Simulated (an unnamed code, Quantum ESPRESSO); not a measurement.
# Optical response of a layer of TeWSe (model structure), part 3 of 4

Aim: how much light one layer of TeWSe (model structure) absorbs, and at which energies. The structure is a model built here, which may or may not match a known phase. The cell is first relaxed with the unnamed code.

Quantum ESPRESSO 7.5; DFT, PBE, plane waves with norm-conserving potentials (PseudoDojo), scalar-relativistic, independent-particle optical response without local fields and without the non-local commutator.

So far. Step 3 (Ground state): There is a gap, 1.65 eV on this mesh (points off the mesh can give less), so no carriers' term is needed.

### 4. Ground state with the final occupations

Level of this step: DFT, PBE, plane waves with norm-conserving potentials (PseudoDojo), scalar-relativistic, ground state (Quantum ESPRESSO).

With the gap or the metal settled, the ground state is repeated with the fitting occupations, and the later steps take its density.

Input file scf.in:

```
&control
  calculation = 'scf'
  prefix = 'x'
  outdir = './tmp'
  pseudo_dir = './'
  verbosity = 'high'
/
&system
  ibrav = 0
  nat = 3
  ntyp = 3
  ecutwfc = 70
  occupations = 'fixed'
/
&electrons
  conv_thr = 1e-09
  electron_maxstep = 100
/
ATOMIC_SPECIES
  W 1.0 W.upf
  Te 1.0 Te.upf
  Se 1.0 Se.upf
CELL_PARAMETERS angstrom
  3.437336172776 0.000000002893 0.000000000000
  -1.718668088894 2.976820445524 0.000000000000
  0.000000000000 0.000000000000 19.586573580000
ATOMIC_POSITIONS crystal
  W 0.666666666667 0.333333333333 0.506353324800
  Te 0.000000000000 0.000000000000 0.410749162100
  Se 0.000000000000 0.000000000000 0.589250837900
K_POINTS automatic
  8 8 1 0 0 0
```

Started as:

```console
$ mpirun -n 4 pw.x -nk 4 -in scf.in
```

The program printed:

```text
[banner, memory and clock lines left out]

     using ibrav=0 with symmetry is DISCOURAGED, use correct ibrav instead

     G-vector sticks info

     bravais-lattice index     =            0
     lattice parameter (alat)  =       6.4956  a.u.
     unit-cell volume          =    1352.4765 (a.u.)^3
     number of atoms/cell      =            3
     number of atomic types    =            3
     number of electrons       =        46.00
     number of Kohn-Sham states=           23
     kinetic-energy cutoff     =      70.0000  Ry
     charge density cutoff     =     280.0000  Ry
     scf convergence threshold =      1.0E-09
     mixing beta               =       0.7000
     number of iterations used =            8  plain     mixing
     Exchange-correlation= PBE
                           (   1   4   3   4   0   0   0)

     celldm(1)=   6.495624  celldm(2)=   0.000000  celldm(3)=   0.000000
     celldm(4)=   0.000000  celldm(5)=   0.000000  celldm(6)=   0.000000

     crystal axes: (cart. coord. in units of alat)
               a(1) = (   1.000000   0.000000   0.000000 )
               a(2) = (  -0.500000   0.866025   0.000000 )
               a(3) = (   0.000000   0.000000   5.698184 )

     reciprocal axes: (cart. coord. in units 2 pi/alat)
               b(1) = (  1.000000  0.577350 -0.000000 )
               b(2) = ( -0.000000  1.154701  0.000000 )
               b(3) = (  0.000000 -0.000000  0.175495 )

     ./W.upf
     Pseudo is Norm-conserving + core correction, Zval = 14.0
     Generated using ONCVPSP code by D. R. Hamann
     Using radial grid of 1396 points,  8 beta functions with:
                l(1) =   0
                l(2) =   0
                l(3) =   1
                l(4) =   1
                l(5) =   2
                l(6) =   2
                l(7) =   3
                l(8) =   3

     ./Te.upf
     Pseudo is Norm-conserving + core correction, Zval = 16.0
     Generated using ONCVPSP code by D. R. Hamann
     Using radial grid of 1294 points,  6 beta functions with:
                l(1) =   0
                l(2) =   0
                l(3) =   1
                l(4) =   1
                l(5) =   2
                l(6) =   2

     ./Se.upf
     Pseudo is Norm-conserving + core correction, Zval = 16.0
     Generated using ONCVPSP code by D. R. Hamann
     Using radial grid of 1214 points,  6 beta functions with:
                l(1) =   0
                l(2) =   0
                l(3) =   1
                l(4) =   1
                l(5) =   2
                l(6) =   2

     atomic species   valence    mass     pseudopotential
     W                14.00     1.00000     W ( 1.00)
     Te               16.00     1.00000     Te( 1.00)
     Se               16.00     1.00000     Se( 1.00)

      6 Sym. Ops. (no inversion) found

                                    s                        frac. trans.

     [... symmetry matrices left out ...]
   Cartesian axes

     site n.     atom                  positions (alat units)
         1        W      tau(   1) = (   0.5000000   0.2886751   2.8852944  )
         2        Te     tau(   2) = (   0.0000000   0.0000000   2.3405243  )
         3        Se     tau(   3) = (   0.0000000   0.0000000   3.3576596  )

   Crystallographic axes

     site n.     atom                  positions (cryst. coord.)
         1        W      tau(   1) = (  0.6666667  0.3333333  0.5063533  )
         2        Te     tau(   2) = (  0.0000000  0.0000000  0.4107492  )
         3        Se     tau(   3) = (  0.0000000  0.0000000  0.5892508  )

     number of k points=    10
                       cart. coord. in units 2pi/alat
        k(    1) = (   0.0000000   0.0000000   0.0000000), wk =   0.0312500
        k(    2) = (  -0.0000000   0.1443376   0.0000000), wk =   0.1875000
        k(    3) = (  -0.0000000   0.2886751   0.0000000), wk =   0.1875000
        k(    4) = (  -0.0000000   0.4330127   0.0000000), wk =   0.1875000
        k(    5) = (   0.0000000  -0.5773503   0.0000000), wk =   0.0937500
        k(    6) = (   0.1250000   0.2165064   0.0000000), wk =   0.1875000
        k(    7) = (   0.1250000   0.3608439   0.0000000), wk =   0.3750000
        k(    8) = (   0.1250000   0.5051815   0.0000000), wk =   0.3750000
        k(    9) = (   0.2500000   0.4330127   0.0000000), wk =   0.1875000
        k(   10) = (   0.2500000   0.5773503   0.0000000), wk =   0.1875000

                       cryst. coord.
        k(    1) = (   0.0000000   0.0000000   0.0000000), wk =   0.0312500
        k(    2) = (   0.0000000   0.1250000   0.0000000), wk =   0.1875000
        k(    3) = (   0.0000000   0.2500000   0.0000000), wk =   0.1875000
        k(    4) = (   0.0000000   0.3750000   0.0000000), wk =   0.1875000
        k(    5) = (   0.0000000  -0.5000000   0.0000000), wk =   0.0937500
        k(    6) = (   0.1250000   0.1250000   0.0000000), wk =   0.1875000
        k(    7) = (   0.1250000   0.2500000   0.0000000), wk =   0.3750000
        k(    8) = (   0.1250000   0.3750000   0.0000000), wk =   0.3750000
        k(    9) = (   0.2500000   0.2500000   0.0000000), wk =   0.1875000
        k(   10) = (   0.2500000   0.3750000   0.0000000), wk =   0.1875000

     Dense  grid:   107033 G-vectors     FFT dimensions: (  36,  36, 200)

     Initial potential from superposition of free atoms

     starting charge      45.9992, renormalised to      46.0000

     negative rho (up, down):  5.214E-05 0.000E+00
     Starting wfcs are   28 randomized atomic wfcs

     Self-consistent Calculation

     iteration #  1     ecut=    70.00 Ry     beta= 0.70
     Davidson diagonalization with overlap

------------------
     ethr =  1.00E-02,  avg # of iterations =  2.0

     Threshold (ethr) on eigenvalues was too large:
     Diagonalizing with lowered threshold

     Davidson diagonalization with overlap

------------------
     ethr =  2.16E-04,  avg # of iterations =  4.0

     negative rho (up, down):  1.072E-05 0.000E+00

     total energy              =    -603.87437961 Ry
     estimated scf accuracy    <       0.13566090 Ry

     iteration #  2     ecut=    70.00 Ry     beta= 0.70
     Davidson diagonalization with overlap

------------------
     ethr =  2.95E-04,  avg # of iterations =  7.5

     negative rho (up, down):  4.908E-06 0.000E+00

[...]
iteration #  4     ecut=    70.00 Ry     beta= 0.70
     Davidson diagonalization with overlap

------------------
     ethr =  5.83E-05,  avg # of iterations =  5.6

     negative rho (up, down):  5.022E-07 0.000E+00

     total energy              =    -603.94060008 Ry
     estimated scf accuracy    <       0.05215026 Ry

     iteration #  5     ecut=    70.00 Ry     beta= 0.70
     Davidson diagonalization with overlap

------------------
     ethr =  5.83E-05,  avg # of iterations =  4.0

     total energy              =    -603.94728658 Ry
     estimated scf accuracy    <       0.00152102 Ry

     iteration #  6     ecut=    70.00 Ry     beta= 0.70
     Davidson diagonalization with overlap

------------------
     ethr =  3.31E-06,  avg # of iterations =  5.4

     total energy              =    -603.94766747 Ry
     estimated scf accuracy    <       0.00112856 Ry

     iteration #  7     ecut=    70.00 Ry     beta= 0.70
     Davidson diagonalization with overlap

------------------
     ethr =  2.45E-06,  avg # of iterations =  2.8

     total energy              =    -603.94778084 Ry
     estimated scf accuracy    <       0.00004661 Ry

     iteration #  8     ecut=    70.00 Ry     beta= 0.70
     Davidson diagonalization with overlap

------------------
     ethr =  1.01E-07,  avg # of iterations =  6.3

     total energy              =    -603.94780224 Ry
     estimated scf accuracy    <       0.00011684 Ry

     iteration #  9     ecut=    70.00 Ry     beta= 0.70
     Davidson diagonalization with overlap

------------------
     ethr =  1.01E-07,  avg # of iterations =  4.4

     total energy              =    -603.94781375 Ry
     estimated scf accuracy    <       0.00000224 Ry

     iteration # 10     ecut=    70.00 Ry     beta= 0.70
     Davidson diagonalization with overlap

------------------
     ethr =  4.88E-09,  avg # of iterations =  6.1

     total energy              =    -603.94781482 Ry
     estimated scf accuracy    <       0.00000534 Ry

     iteration # 11     ecut=    70.00 Ry     beta= 0.70
     Davidson diagonalization with overlap

------------------
     ethr =  4.88E-09,  avg # of iterations =  3.4

     total energy              =    -603.94781503 Ry
     estimated scf accuracy    <       0.00000055 Ry

     iteration # 12     ecut=    70.00 Ry     beta= 0.70
     Davidson diagonalization with overlap

------------------
     ethr =  1.19E-09,  avg # of iterations =  5.6

     total energy              =    -603.94781525 Ry
     estimated scf accuracy    <       0.00000043 Ry

     iteration # 13     ecut=    70.00 Ry     beta= 0.70
     Davidson diagonalization with overlap

------------------
     ethr =  9.37E-10,  avg # of iterations =  1.3

     total energy              =    -603.94781522 Ry
     estimated scf accuracy    <       0.00000023 Ry

     iteration # 14     ecut=    70.00 Ry     beta= 0.70
     Davidson diagonalization with overlap

------------------
     ethr =  5.06E-10,  avg # of iterations =  2.6

     total energy              =    -603.94781521 Ry
     estimated scf accuracy    <       0.00000008 Ry

     iteration # 15     ecut=    70.00 Ry     beta= 0.70
     Davidson diagonalization with overlap

------------------
     ethr =  1.71E-10,  avg # of iterations =  5.7

     total energy              =    -603.94781524 Ry
     estimated scf accuracy    <       0.00000006 Ry

     iteration # 16     ecut=    70.00 Ry     beta= 0.70
     Davidson diagonalization with overlap

------------------
     ethr =  1.33E-10,  avg # of iterations =  2.1

     total energy              =    -603.94781524 Ry
     estimated scf accuracy    <       0.00000002 Ry

     iteration # 17     ecut=    70.00 Ry     beta= 0.70
     Davidson diagonalization with overlap

------------------
     ethr =  3.65E-11,  avg # of iterations =  5.2

     total energy              =    -603.94781524 Ry
     estimated scf accuracy    <          2.0E-09 Ry

     iteration # 18     ecut=    70.00 Ry     beta= 0.70
     Davidson diagonalization with overlap

------------------
     ethr =  4.26E-12,  avg # of iterations =  2.3

     total energy              =    -603.94781524 Ry
     estimated scf accuracy    <          1.4E-09 Ry

     iteration # 19     ecut=    70.00 Ry     beta= 0.70
     Davidson diagonalization with overlap

------------------
     ethr =  2.97E-12,  avg # of iterations =  5.2

     End of self-consistent calculation

          k = 0.0000 0.0000 0.0000 ( 13353 PWs)   bands (ev):

   -72.8530 -46.3796 -46.3796 -46.3378 -46.3378 -46.3216 -37.0637 -36.9955
   -36.9955 -35.5519 -35.5519 -35.4909 -35.4909 -35.4908 -12.8486 -11.3554
    -4.6333  -1.0513  -1.0486  -1.0486   0.2935   0.2935   0.9595

     occupation numbers
     1.0000   1.0000   1.0000   1.0000   1.0000   1.0000   1.0000   1.0000
     1.0000   1.0000   1.0000   1.0000   1.0000   1.0000   1.0000   1.0000
     1.0000   1.0000   1.0000   1.0000   1.0000   1.0000   1.0000

          k =-0.0000 0.1443 0.0000 ( 13409 PWs)   bands (ev):

   -72.8523 -46.3803 -46.3796 -46.3385 -46.3384 -46.3215 -37.0634 -37.0148
   -37.0007 -35.5517 -35.5484 -35.4911 -35.4905 -35.4877 -12.6595 -11.1931
    -4.3665  -1.7344  -1.1190  -0.9414   0.0462   0.0588   0.8934

     occupation numbers
     1.0000   1.0000   1.0000   1.0000   1.0000   1.0000   1.0000   1.0000
     1.0000   1.0000   1.0000   1.0000   1.0000   1.0000   1.0000   1.0000
     1.0000   1.0000   1.0000   1.0000   1.0000   1.0000   1.0000

     [... further k points left out ...]

     highest occupied level (ev):     1.0333

!    total energy              =    -603.94781524 Ry
     estimated scf accuracy    <          3.4E-10 Ry

     The total energy is the sum of the following terms:
     one-electron contribution =   -2609.97054056 Ry
     hartree contribution      =    1302.40970478 Ry
     xc contribution           =    -130.86368199 Ry
     ewald contribution        =     834.47670253 Ry

     convergence has been achieved in  19 iterations

     XML data file, charge density, pseudopotentials, collected wavefunctions

```

### 5. Bands on the whole mesh, 19×19×1

At the fixed density, many empty bands are solved on the mesh of the response, since the spectrum sums over them.

This step: DFT, PBE, plane waves with norm-conserving potentials (PseudoDojo), scalar-relativistic, bands at fixed density (Quantum ESPRESSO 7.5).

nscf.in, as its differences from scf.in of step 4:

```diff
@@ -1,3 +1,3 @@
 &control
-  calculation = 'scf'
+  calculation = 'nscf'
   prefix = 'x'
@@ -5,3 +5,2 @@
   pseudo_dir = './'
-  verbosity = 'high'
 /
@@ -13,2 +12,5 @@
   occupations = 'fixed'
+  nbnd = 54
+  nosym = .true.
+  noinv = .true.
 /
@@ -17,2 +19,3 @@
   electron_maxstep = 100
+  diago_full_acc = .true.
 /
@@ -31,2 +34,2 @@
 K_POINTS automatic
-  8 8 1 0 0 0
+  19 19 1 0 0 0
```

Started as:

```console
$ mpirun -n 4 pw.x -nk 4 -in nscf.in
```

The program printed:

```text
[banner, memory and clock lines left out]

     Atomic positions and unit cell read from directory:

     G-vector sticks info

     bravais-lattice index     =            0
     lattice parameter (alat)  =       6.4956  a.u.
     unit-cell volume          =    1352.4765 (a.u.)^3
     number of atoms/cell      =            3
     number of atomic types    =            3
     number of electrons       =        46.00
     number of Kohn-Sham states=           54
     kinetic-energy cutoff     =      70.0000  Ry
     charge density cutoff     =     280.0000  Ry
     Exchange-correlation= PBE
                           (   1   4   3   4   0   0   0)

     celldm(1)=   6.495624  celldm(2)=   0.000000  celldm(3)=   0.000000
     celldm(4)=   0.000000  celldm(5)=   0.000000  celldm(6)=   0.000000

     crystal axes: (cart. coord. in units of alat)
               a(1) = (   1.000000   0.000000   0.000000 )
               a(2) = (  -0.500000   0.866025   0.000000 )
               a(3) = (   0.000000   0.000000   5.698184 )

     reciprocal axes: (cart. coord. in units 2 pi/alat)
               b(1) = (  1.000000  0.577350 -0.000000 )
               b(2) = ( -0.000000  1.154701  0.000000 )
               b(3) = (  0.000000 -0.000000  0.175495 )

     ./W.upf
     Pseudo is Norm-conserving + core correction, Zval = 14.0
     Generated using ONCVPSP code by D. R. Hamann
     Using radial grid of 1396 points,  8 beta functions with:
                l(1) =   0
                l(2) =   0
                l(3) =   1
                l(4) =   1
                l(5) =   2
                l(6) =   2
                l(7) =   3
                l(8) =   3

     ./Te.upf
     Pseudo is Norm-conserving + core correction, Zval = 16.0
     Generated using ONCVPSP code by D. R. Hamann
     Using radial grid of 1294 points,  6 beta functions with:
                l(1) =   0
                l(2) =   0
                l(3) =   1
                l(4) =   1
                l(5) =   2
                l(6) =   2

     ./Se.upf
     Pseudo is Norm-conserving + core correction, Zval = 16.0
     Generated using ONCVPSP code by D. R. Hamann
     Using radial grid of 1214 points,  6 beta functions with:
                l(1) =   0
                l(2) =   0
                l(3) =   1
                l(4) =   1
                l(5) =   2
                l(6) =   2

     atomic species   valence    mass     pseudopotential
     W                14.00     1.00000     W ( 1.00)
     Te               16.00     1.00000     Te( 1.00)
     Se               16.00     1.00000     Se( 1.00)

     No symmetry found

   Cartesian axes

     site n.     atom                  positions (alat units)
         1        W      tau(   1) = (   0.5000000   0.2886751   2.8852944  )
         2        Te     tau(   2) = (   0.0000000   0.0000000   2.3405243  )
         3        Se     tau(   3) = (   0.0000000   0.0000000   3.3576596  )

     number of k points=   361

     Number of k-points >= 100: set verbosity='high' to print them.

     Dense  grid:   107033 G-vectors     FFT dimensions: (  36,  36, 200)

     The potential is recalculated from file :

     Starting wfcs are   28 randomized atomic wfcs +   26 random wfcs

     Band Structure Calculation
     Davidson diagonalization with overlap
     c_bands:  1 eigenvalues not converged

     ethr =  2.17E-12,  avg # of iterations = 62.8

     End of band structure calculation

     Number of k-points >= 100: set verbosity='high' to print the bands.

     highest occupied, lowest unoccupied level (ev):     1.1180    2.5379

     XML data file, pseudopotentials, collected wavefunctions

[... left out ...]
overlap
     c_bands:  1 eigenvalues not converged

     ethr =  2.17E-12,  avg # of iterations = 62.8

     End of band structure calculation

     Number of k-points >= 100: set verbosity='high' to print the bands.

     highest occupied, lowest unoccupied level (ev):     1.1180    2.5379

     XML data file, pseudopotentials, collected wavefunctions

```

(Continued in part 4 of 4.)

[Machine, clock, banner and «Message from routine» lines are left out of the logs.]

[Logs are printed without paths, hosts, clocks, repeated set-up lines and the standing remarks that a program may print on its own settings, such as how far it seeks lower states.]

[Hosts, paths, dates, database ids (printed as entryN), source tags and the programs' standing remarks are cut or masked in the printed files.]
